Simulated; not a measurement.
**ZnHOF (Pnma): how G0W0 depends on its starting point**

Aim: G0W0 for ZnHOF (Pnma) on several starting functionals, at one mesh, band count and screening cutoff.

Program: an electronic-structure code. Level of theory: G0W0 on several functionals, plane waves, PAW. Results are calculated unless marked as measured.

Report form: the programs' logs are mostly left out.

In doubt: masses and optical values from hybrid runs of this build are listed as unsure (step 4), which bears on the screening that GW takes from such a start.

## Step 1: Starting point

The structure is orthorhombic, space group Pnma (No. 62). Conventional cell: a = 10.228 Å, b = 3.112 Å, c = 4.716 Å, α = 90.00°, β = 90.00°, γ = 90.00°. Zn has 3 O at 2.03 to 2.09 Å and 3 F at 2.10 to 2.14 Å nearest. H has 1 O at 0.98 Å nearest. Nearest to O lie 1 H at 0.98 Å and 3 Zn at 2.03 to 2.09 Å. Nearest to F lie 1 H at 1.77 Å and 3 Zn at 2.10 to 2.14 Å. Farther neighbours and most contacts between anions are not listed.

Geometry: measured cell, ions relaxed with PBE. The runs that relaxed it are not among those shown.

## Step 2: G0W0 on LDA

Now the one-shot GW correction: screening in the RPA, then the self-energy of the levels asked for. This step takes PAW set soft_1 files.

This step: G0W0 on LDA, plane waves, PAW; PAW set soft_1.

input.yaml

```yaml
crystal:
  lattice:
    - [10.228, 0.0, 0.0]
    - [0.0, 3.1125, 0.0]
    - [0.0, 0.0, 4.7165]
  atoms:
    - { symbol: Zn, position: [0.1282184739, 0.75, 0.524912331] }
    - { symbol: Zn, position: [0.3717815261, 0.25, 0.024912331] }
    - { symbol: Zn, position: [0.6282184739, 0.75, 0.975087669] }
    - { symbol: Zn, position: [0.8717815261, 0.25, 0.475087669] }
    - { symbol: H, position: [0.9141167078, 0.75, 0.9037693427] }
    - { symbol: H, position: [0.5858832922, 0.25, 0.4037693427] }
    - { symbol: H, position: [0.4141167078, 0.75, 0.5962306573] }
    - { symbol: H, position: [0.0858832922, 0.25, 0.0962306573] }
    - { symbol: O, position: [0.4418459365, 0.75, 0.795157278] }
    - { symbol: O, position: [0.0581540635, 0.25, 0.295157278] }
    - { symbol: O, position: [0.9418459365, 0.75, 0.704842722] }
    - { symbol: O, position: [0.5581540635, 0.25, 0.204842722] }
    - { symbol: F, position: [0.1935687898, 0.25, 0.8019459431] }
    - { symbol: F, position: [0.3064312102, 0.75, 0.3019459431] }
    - { symbol: F, position: [0.6935687898, 0.25, 0.6980540569] }
    - { symbol: F, position: [0.8064312102, 0.75, 0.1980540569] }
kpoints:
  mp_grid: { grid: [2, 4, 4] }
hamiltonian:
  xc: lda
  pseudopotentials: { kind: paw, paw: { folder: soft_1 }, xc_functional: pbe }
scf:
  occupations: { method: fixed }
gw:
  n_empty_bands: 320
  ecut_chi: 96
  qp_bands: [v4, c4]
  qp_kpoints: band_edges
  screening: { model: contour_deformation }
```

Started as:

```bash
dft run input.yaml --threads 2 --pin off --max-ram 92160MiB --backend cuda --events-out ev --progress --plain --runs-dir out --devices 1 --max-vram 13GiB
```

It took 13 s on 1 × NVIDIA H100 80GB HBM3 (shared by 6 runs) with 2 threads of AMD EPYC 7R13 (Zen 3), shared host; peak memory 1.8 GiB; 21 s of CPU time.

Numbers from this step:

```
bands summed                                 : 372
RPA ε∞ on this mesh (eigenvalues)            : 2.814, 3.020, 3.088
plane waves in the screening matrix          : 335
q-points in the mesh                         : 32
G0W0 gap on the mesh                         : 5.178 eV
k of the valence top                         : 0, 0, 0
k of the conduction bottom                   : 0, 0, 0
starting gap on the mesh                     : 2.506 eV
Z at the valence top                         : 0.7791
Z at the conduction bottom                   : 0.8458
least direct G0W0 gap on the computed points : 5.178 eV
```

The gap on the mesh goes from 2.51 eV to 5.18 eV, a correction of +2.67 eV. Between the two edge states, bare exchange in place of the xc potential would open the gap by 11.57 eV, and correlation takes back 8.89 eV.

## Step 3: G0W0 on PBE

One-shot GW remembers its start. Another functional's orbitals and levels show by how much.

This step: G0W0 on PBE, plane waves, PAW; PAW set soft_1.

input.yaml, as its differences from that of step 2:

```diff
@@ -25,4 +25,4 @@
 hamiltonian:
-  xc: lda
-  pseudopotentials: { kind: paw, paw: { folder: soft_1 }, xc_functional: pbe }
+  xc: pbe
+  pseudopotentials: { kind: paw, paw: { folder: soft_1 } }
 scf:
```

Elapsed: 19 s, on 1 × NVIDIA H100 80GB HBM3 (shared by 6 runs) with 2 threads; peak memory 1.8 GiB.

This step gave:

| Quantity | Value |
| --- | --- |
| bands summed | 372 |
| RPA ε∞ on this mesh (eigenvalues) | 2.724, 2.899, 2.952 |
| plane waves in the screening matrix | 335 |
| q-points in the mesh | 32 |
| G0W0 gap on the mesh | 5.238 eV |
| k of the valence top | 0, 0, 0 |
| k of the conduction bottom | 0, 0, 0 |
| starting gap on the mesh | 2.726 eV |
| Z at the valence top | 0.7837 |
| Z at the conduction bottom | 0.8498 |
| least direct G0W0 gap on the computed points | 5.238 eV |

Against the run with 2×4×4 mesh, 320 empty bands, screening to 96 eV, PAW set soft_1 files on LDA, the gap moves by +0.06 eV, while the start moved by +0.22 eV.

## Step 4: G0W0 on HSE06

This step: G0W0 on HSE06, plane waves, PAW; PAW set soft_1.

input.yaml, as its differences from that of step 3:

```diff
@@ -25,3 +25,3 @@
 hamiltonian:
-  xc: pbe
+  xc: hse06
   pseudopotentials: { kind: paw, paw: { folder: soft_1 } }
```

Wall time 75 s (1 × NVIDIA H100 80GB HBM3 (shared by 6 runs) with 2 threads); peak memory 2.5 GiB.

Numbers from this step:

| Property | Result |
| --- | --- |
| bands summed | 372 |
| RPA ε∞ on this mesh (eigenvalues) | 2.323, 2.395, 2.411 |
| plane waves in the screening matrix | 335 |
| G0W0 gap on the mesh | 6.196 eV |
| k of the valence top | 0, 0, 0 |
| k of the conduction bottom | 0, 0, 0 |
| starting gap on the mesh | 4.729 eV |
| least direct G0W0 gap on the computed points | 6.196 eV |

Against the run with 2×4×4 mesh, 320 empty bands, screening to 96 eV, PAW set soft_1 files on PBE, the gap moves by +0.96 eV, while the start moved by +2.00 eV.

## Step 5: The starts together

All on the 2×4×4 mesh with 320 empty bands and screening to 96 eV. Times are wall times on 1 × NVIDIA H100 80GB HBM3 (shared by 6 runs) with 2 threads of AMD EPYC 7R13 (Zen 3), shared host, good to a factor of about two.

```
start  starting gap (eV)  shift (eV)  G0W0 gap (eV)  RPA ε∞ (harmonic mean)  Z (valence, conduction)  time
  LDA               2.51       +2.67           5.18                    2.97               0.78, 0.85  13 s
  PBE               2.73       +2.51           5.24                    2.85               0.78, 0.85  19 s
HSE06               4.73       +1.47           6.20                    2.38               0.82, 0.88  75 s
```

The parts of the quasiparticle energy at the two band edges (eV; QP = start + Σx + Σc − Vxc):

```
  run               edge  start      Σx     Σc     Vxc     Z    QP
  LDA        valence top   4.28  -33.15   5.29  -26.57  0.78  3.00
  LDA  conduction bottom   6.78   -9.72  -3.60  -14.71  0.85  8.18
  PBE        valence top   4.68  -33.40   5.34  -26.58  0.78  3.19
  PBE  conduction bottom   7.41   -9.54  -3.53  -14.09  0.85  8.43
HSE06        valence top   3.25  -31.58   4.47  -26.55  0.82  2.69
HSE06  conduction bottom   7.98   -8.81  -3.35  -13.06  0.88  8.88
```

For a hybrid start, Vxc holds its share of exact exchange.

## Step 6: What came out

| Property | Result |
| --- | --- |
| G0W0@LDA | 5.18 eV (start 2.51 eV) |
| G0W0@PBE | 5.24 eV (start 2.73 eV) |
| G0W0@HSE06 | 6.20 eV (start 4.73 eV) |
| known limits | not at the basis limit; d shell near the gap, gap tends to lie low; coarse k mesh |

What this shows: The starting gaps span 2.22 eV and the G0W0 gaps 1.02 eV. Between LDA and HSE06, 1.02 eV of the 2.22 eV survives, 46 %. HSE06 screens less than LDA (ε∞ 2.38 against 2.97). Of the 1.02 eV by which its G0W0 gap is higher, the correlation part gives +1.08 eV, and exchange with the one-particle terms, which follow the orbitals, −0.06 eV. The smallest correction, +1.47 eV, is on HSE06, the start nearest to reproducing itself. Bands and cutoff are finite, so the gap is not at the basis limit. The miss can reach some tenths of an eV and take either sign; the mesh is an error of its own. The 2×4×4 mesh is coarse for this cell (its supercell is 12 Å along the shortest edge). The RPA ε∞ on it, from the LDA start, is 2.81, 3.02 and 3.09; such meshes misread the long-range screening, most where the gap is narrow. A d shell, filled or nearly so, lies near the gap. One-shot GW converges very slowly in bands there, not always from below, and on a semilocal start the gap tends to come out low; starts rich in exact exchange can overshoot instead.

[Paths, hosts, dates, memory and timing lines, banners, echoed tables and standing remarks are left out of the program output.]

[Logs are printed without paths, hosts, clocks, repeated set-up lines and the standing remarks that a program may print on its own settings, such as how far it seeks lower states.]

[Runs of the session that timed out or met a known fault of the program may be left out.]

[Cells called generated may have been cut or substituted from an entry of the Crystallography Open Database or the Materials Project.]

[Hosts, paths, dates, database ids (printed as entryN), source tags and the programs' standing remarks are cut or masked in the printed files.]
